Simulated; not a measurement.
# The self-interstitial As_i (6-fold void) in AlAs (F-43m) at charge −3, part 2 of 2

Aim: the structure, spin and electronic states of As_i (6-fold void) in AlAs (F-43m) with charge −3. The model is a cell of 54 host atoms with 1 As put in.

Plane-wave PAW DFT, PBE; relaxation and single points of a defect supercell at fixed charge in a uniform background.

So far: Starting point; Geometry, PBE.

## (3) Single point

Level of this step: plane-wave PAW DFT, PBE; single point of a charged defect supercell on the structure relaxed with PBE; PAW set soft_1.

Defect states can disperse in a cell of this size, so the energy is taken again at a 2×2×2 shifted mesh, on the relaxed structure. This run also reports how far each state near the gap is spread.

The sampling is now a 2×2×2 shifted mesh.

qm3.point/input.yaml reads:

```yaml
crystal:
  checkpoint: "../qm3.relax_smeared.run"
  host: checkpoint
total_charge: -3
basis:
  ecutwfc: 420
  xc_grid: 2
hamiltonian:
  xc: pbe
  pseudopotentials: { kind: paw, paw: { folder: soft_1 } }
kpoints:
  mp_grid: { grid: [2, 2, 2], shift: [0.5, 0.5, 0.5] }
scf:
  occupations: { method: fermi_dirac, width: 0.01 }
  max_iter: 60
output:
  forces: true
  eigenvalues: true
  charged_corrections:
    epsilon: 9.51
    static_epsilon: 11.54
    defect_position: [0.208333, 0.208333, 0.708333]
  eigenstates: { localisation: true }
  populations: true
  band_densities: [{ bands: [v1, v1] }, { bands: [c1, c1] }]
  write_density: true
  write_potential: true
  volumetric_format: npy
checkpoint:
  read: "../qm3.relax_smeared.run"
  write: "../qm3.point.run"
  compress: false
  write_wavefunctions: false
  write_every: 100000
```

Started as:

```bash
$ dft run input.yaml --threads 4 --pin off --max-ram 7536MiB --backend cpu --events-out ev --progress --plain --runs-dir out
```

Numbers of over 12 decimals in the logs are rounded to 6 here.

The log of the run:

```text
[...]
Warning: the atoms were moved onto the symmetric positions of the space group found under crystal.symmetry.tolerance 1.0e-5 (fractional; [...]
Warning: at least one further symmetry operation maps every atom of the structure, as the run holds it, onto an atom to within 2.74e-5 (fractional), and is not used: no operation is sought that the atoms, as the run holds them, miss by more than 2.00e-5, [...]
Warning: crystal.symmetry: narrowed to the stabiliser of the k-point mesh — unitary ops 6 → 2; [...]
Warning: checkpoint.read: the run can stay near the saved state's solution: 29 site(s) moved relative to the saved geometry (max |Δs| = 2.956e-6 fractional); [...]
crystal.checkpoint: the structure is that of <dir>, a `relax` run, at its step 15: its result, under pbe at a charge of -3 e; 55 atoms read, 0 with a starting moment; crystal.structure_sha256 for this input is
[...]
Crystal: 55 atoms, lattice volume = 1268.332 Å³
Basis set: ecut = 420 eV, 24933 PW (Γ), exchange–correlation on 180×180×180 points (8 copies of the dense FFT grid, shifted against one another)
Bands: 307, of which v1, the nominal top of the filled ones, is band 252 counted from 1 (251 counted from 0)
Symmetry: 2 space group operations
k-points: 3 of 8 (time reversal used)
[...]
SCF iter   9: F=-150485.128222 eV  HF=-150485.128222 eV  |F-HF|=3.45e-8  |Δ(HF+E_count)|=   3.78e-7  Δρ=1.33e-6  dr2=3.12e-8  ethr=1.98e-11  ⟨swp⟩=11.3  Hψ=5657  notcnv=0
SCF 1 converged in 9 iterations: F = -150485.128222 eV  dr2 = 3.12e-8
[...]
SCF converged after 9 iterations
Free energy (F): -150485.128222 eV
[...]
Internal energy: -150485.128222 eV  (E = F + TS)
E sigma→0 (E₀):  -150485.128222 eV
Fermi energy:    7.563479 eV
[...]
--- Forces (eV/Å), atoms counted from 1 ---
  atom   1  Al     0.05415562     0.05415562    -0.04236426
  atom   2  As     0.01717329     0.01717329    -0.01027241
  [... 3 atoms left out ...]
  atom   6  As    -0.00537582    -0.00537582    -0.01993741
  [... 4 atoms left out ...]
  atom  11  Al    -0.13384626     0.14026875     0.14030910
  atom  12  As     0.03422970    -0.00002614     0.00009104
  [... 6 atoms left out ...]
  atom  19  Al     0.07056473     0.04116665    -0.05007874
  [... 3 atoms left out ...]
  atom  23  Al     0.14026875    -0.13384626     0.14030910
  atom  24  As    -0.00002614     0.03422970     0.00009104
  [... 2 atoms left out ...]
  atom  27  Al     0.14039085     0.14039085    -0.13393397
  [... 1 atom left out ...]
  atom  29  Al    -0.06529344    -0.06529344    -0.06526558
  [... 25 atoms left out ...]
  atom  55  As    -0.09745712    -0.09745712    -0.09721168
  max |Σ_I F_I| component: 7.25e-6 eV/Å
--- Charged-cell corrections in eV (Makov–Payne, q = -3.000 e, ε = 9.510 of the electrons, 11.540 with the ions) ---
[...]
E_corr1          = +1.818078  (monopole, q²α_M/2εL)
  F Makov-Payne    = n/a  (the rows are of the electrons' constant alone; dft place-levels tells what screens the charge)
[...]
--- Band table (eV) ---
[...]
[... further k-points left out ...]
--- Löwdin populations: 55 sites ---
  site symbol       q [e]
     0     Al      2.6844
     1     As     15.3666
  [... 3 atoms left out ...]
     5     As     15.3483
  [... 4 atoms left out ...]
    10     Al      2.6994
    11     As     15.3476
  [... 6 atoms left out ...]
    18     Al      2.6830
  [... 3 atoms left out ...]
    22     Al      2.6994
    23     As     15.3476
  [... 2 atoms left out ...]
    26     Al      2.6994
  [... 1 atom left out ...]
    28     Al      2.7046
  [... 25 atoms left out ...]
    54     As     15.3443
  spilling = 0.003323 (of n_electrons = 504.000000)
--- Band densities, each state counted as filled ---
  window                                       electrons  max residual (eV)  cut levels
  bands: [v1, v1]                               2.000000             3.2e-9           1
  bands: [c1, c1]                               2.000000             3.0e-4           0
```

It took 2.9 min on 4 threads of Arm Neoverse N1, shared host; peak memory 5.2 GiB.

In the SCF lines HF is the Harris–Foulkes energy and dr2 the Hartree energy of the density residual, in eV; the loop may stop once dr2 is under the threshold and the program's other checks hold. Hψ counts applications of the Hamiltonian.

Under PBE at a 2×2×2 shifted mesh the largest force component on this structure is 0.14 eV/Å, so it isn't at rest in these settings.

States next to the filling edge at the first k-point, on the run's own zero (eigenstates.tsv). The participation number counts the atoms that a state is spread over, of 55; bands count from 0.

```
spin  band  energy (eV)  occupation  participation  largest share on  share
both   246        5.468        2.00           42.1              As28   0.04
both   247        5.844        2.00           36.5              As36   0.06
both   248        5.844        2.00           36.5              As26   0.07
both   249        6.826        2.00           12.5              As55   0.23
both   250        7.138        2.00           15.1              As55   0.20
both   251        7.138        2.00           15.1              As55   0.20
both   252        7.857        0.00           36.8              Al49   0.05
both   253        7.987        0.00           49.0              Al25   0.03
both   254        7.987        0.00           49.0               Al5   0.03
both   255        8.017        0.00           38.2               Al5   0.05
both   256        8.181        0.00           40.2              Al13   0.04
```

Under PBE at the first k-point of a 2×2×2 shifted mesh, the highest filled state is spread over 15 of 55 atoms, and the lowest empty one, 0.72 eV above it, is spread over 37 of 55 atoms.

Valence electrons by atom (Löwdin), nearest atoms first, with the excess over far atoms of the same element, which can also hold differences between inequivalent host sites (the log counts sites from 0):

```
atom  distance from the centre (Å)  electrons  excess
As55                          1.21     15.344  -0.013
Al29                          2.32      2.705   0.032
Al23                          2.32      2.699   0.027
Al11                          2.32      2.699   0.027
As24                          2.54     15.348  -0.010
As12                          2.55     15.348  -0.010
 As6                          2.55     15.348  -0.009
Al27                          3.64      2.699   0.027
```

Smooth density of the highest filled band in the ab plane at fractional z = 0.708, through the centre, with atoms of Al and As within 0.45 Å of it.

Ten even steps from '0' (0.00 × 1e-2 Å⁻³) to '9' (3.13 × 1e-2 Å⁻³), each cell a mean:
```
0110001100000011100000000000000000
0000000000000000000000000000000000
0000000000000000000000000000000000
0011000000001110000000000000000000
0000000000001211000000000000000000
0000000000000000000000000000000000
0011000000000000000000000000000000
0000000000000000000000000000000000
0000000000000000000000000000000000
1110000000000000000000000000000000
0110000000000000000000000000000000
0000000000000000000000000000000000
2221100000000000000000000000000001
2565531000000000000000000001100001
1235542100000000000000000001210000
0000011000000000000000000000100000
0022210000000000000000000000000000
0025775310000000000000000000000000
1112589851001100000000000000000001
2331137984101320000000000000000001
2466302586202552000000000000000000
0136731145301563100000011000100000
1002563112100365200111001100000011
1100133100000123200111000000000000
```
Columns run along a (12.2 Å), rows up along b (12.2 Å). Atoms in or near the plane, at fractional coordinates: Al at (0.00, 0.00), Al at (0.00, 0.33), Al at (0.00, 0.67), As at (0.08, 0.75), Al at (0.33, 0.01), Al at (0.33, 0.33), As at (0.41, 0.42), Al at (0.33, 0.67), As at (0.41, 0.75), Al at (0.67, 0.00), As at (0.75, 0.08), Al at (0.66, 0.33), As at (0.75, 0.42), Al at (0.66, 0.67) and more.

Smooth density of the lowest empty band in the ab plane at fractional z = 0.708, through the centre, with atoms of Al and As within 0.45 Å of it.

Values in units of 1e-3 Å⁻³, 13 rows by 16 columns, each cell a mean:
```
0.4 0.7 0.5 0.9 1.3 0.7 0.6 0.5 1.0 2.0 0.8 1.1 1.8 1.7 2.4 1.7
0.6 0.4 0.5 0.6 1.0 1.0 0.6 0.8 0.7 0.8 0.7 0.6 1.4 1.9 2.1 2.0
0.4 1.0 1.1 0.6 1.0 1.1 0.6 1.0 1.0 0.8 0.8 1.8 1.2 1.1 2.0 1.6
0.5 0.9 1.4 0.9 1.4 1.4 0.7 0.7 0.8 1.0 0.9 1.7 2.1 0.9 1.0 1.3
0.4 0.4 0.4 0.8 1.6 0.8 0.5 0.7 1.0 1.3 0.7 0.9 0.9 0.7 0.9 0.8
1.7 0.9 0.6 0.6 1.5 1.4 0.7 0.9 1.1 1.5 1.2 0.9 1.0 0.7 1.0 1.9
0.7 1.3 1.7 0.8 0.8 1.1 0.8 1.7 1.3 1.0 0.8 0.7 1.0 1.0 0.7 0.7
1.1 3.3 4.5 1.9 0.8 1.1 1.5 0.9 1.0 0.6 0.5 0.7 0.6 0.6 0.6 0.6
0.8 1.3 1.3 1.4 1.2 0.6 1.0 1.1 1.1 1.3 0.7 1.3 1.2 0.9 1.0 0.6
0.7 0.4 0.5 2.8 3.6 1.3 1.0 0.7 0.8 1.5 1.5 1.3 1.1 0.8 1.1 1.3
1.7 1.9 0.6 1.1 1.6 1.1 3.1 1.9 0.7 0.5 0.5 1.0 0.9 0.5 0.5 0.7
0.7 3.4 3.2 0.5 0.3 1.2 4.1 2.7 1.0 0.7 0.4 1.1 1.4 0.8 0.5 0.6
0.9 0.7 1.8 1.4 0.5 0.8 1.4 0.7 1.2 1.5 0.3 0.5 0.5 0.5 0.6 0.4
```
Columns run along a (12.2 Å), rows up along b (12.2 Å). Atoms in or near the plane, at fractional coordinates: Al at (0.00, 0.00), Al at (0.00, 0.33), Al at (0.00, 0.67), As at (0.08, 0.75), Al at (0.33, 0.01), Al at (0.33, 0.33), As at (0.41, 0.42), Al at (0.33, 0.67), As at (0.41, 0.75), Al at (0.67, 0.00), As at (0.75, 0.08), Al at (0.66, 0.33), As at (0.75, 0.42), Al at (0.66, 0.67) and more.

Electrostatic potential energy in the ab plane at fractional z = 0.708, through the centre, with atoms of Al and As within 0.45 Å of it. With pseudopotentials it is smooth inside the atoms' cores, unlike the true potential.

Ten even steps from '0' (-10 eV) to '9' (10 eV), each cell a mean:
```
5137889861231278888722640478887315
0037999986310268999973100479999741
5567999999876678999998755689999987
6324799999873236899999852358999998
4022158999860131389999720212799998
6138505777772287137777740682177667
4422203631135312016411253121055201
2255335620321564356402313543465025
5137888851251168888721530588887415
1037999986210168999973100479999852
5567999999765578999998655689999987
5113799999874236899999852358999998
4021169999860121489999730212799998
7213116877772286137777750683178777
4641016641245213016411254121056312
1267677620312553356402313643466203
4137899851341278888721430588888403
0027898886210268999973100479999852
6567888888865678999998655689999997
7557898889987557999999752258999998
4001389989984001379999720312799998
5024037877786124127777740682177777
4311006631136511005511244121055212
1254347720421564346403413543465024
```
Columns run along a (12.2 Å; values clipped at the 3rd and 97th percentile), rows up along b (12.2 Å). Atoms in or near the plane, at fractional coordinates: Al at (0.00, 0.00), Al at (0.00, 0.33), Al at (0.00, 0.67), As at (0.08, 0.75), Al at (0.33, 0.01), Al at (0.33, 0.33), As at (0.41, 0.42), Al at (0.33, 0.67), As at (0.41, 0.75), Al at (0.67, 0.00), As at (0.75, 0.08), Al at (0.66, 0.33), As at (0.75, 0.42), Al at (0.66, 0.67) and more.

From the caveats of place-levels on the PBE run of this state at a 2×2×2 shifted mesh, each cut to its opening words:

- charge −3: it parts from the run at its places by a charge that spreads by about 2 Å along one vector (1.7 Å or more is wide), by the spins about the atoms, where the [...]
- charge −3: the host's ions (past the first shell or, of a walk that freed a part, those that it held) aren't shown at rest: they stand up to 0.187 Å off their sites, 1.37 [...]
- charge −3: its displacements don't fall off away from the defect: farther atoms stand 0.013 Å off the host's places

## (4) Results

```
charge                                                                 : −3
total moment                                                           : none, the run has no spin polarisation
energy gained in the first finished relaxation of this state as set up : 3.01 eV, from the start as set up
largest displacement from the places given at the start                : 1.22 Å
neighbours of As55                                                     : Al 2.42, Al 2.42, Al 2.42, Al 2.42, As 3.05, As 3.05, As 3.05, As 3.05, As 3.05, As 3.05 Å
highest filled state at the first k-point                              : spread over 15 of 55 atoms
lowest empty state at the first k-point                                : 0.72 eV above it, spread over 37 of 55 atoms
```

**Reading.** At charge −3 the cell relaxes by 3.01 eV from its start (a figure that depends in part on that start) in its first finished relaxation; after the last one (PBE) atoms stand up to 1.22 Å from the places given at the start; at the first k-point the highest filled state is spread over 15 of 55 atoms and the lowest empty one lies 0.72 eV above it. place-levels (PBE) holds charge −3 at 2 μB (lowest) and 0 μB (0.13 eV over the lowest). The energy fell by 3.009 eV from the randomly displaced start; against the sites as typed, As55 ends farthest off, by 1.22 Å, once the mean shift is taken out. As55 ends 1.21 Å from where it was put, so the defect's name tells the start alone. What this leaves open: PBE makes the gap too small and tends to spread out bound carriers; force components of up to 0.14 eV/Å remain in a run at the final settings.

[Logs are printed without paths, hosts, clocks, repeated set-up lines and the standing remarks that a program may print on its own settings, such as how far it seeks lower states.]

[Hosts, paths, dates, database ids (printed as entryN), source tags and the programs' standing remarks are cut or masked in the printed files.]

[A defect's name tells the site on which it was built; relaxed atoms can leave that site.]

[For some hosts the program warned that the k-mesh of the response run may be too coarse for force constants and the static dielectric constant; such warnings are not shown here.]
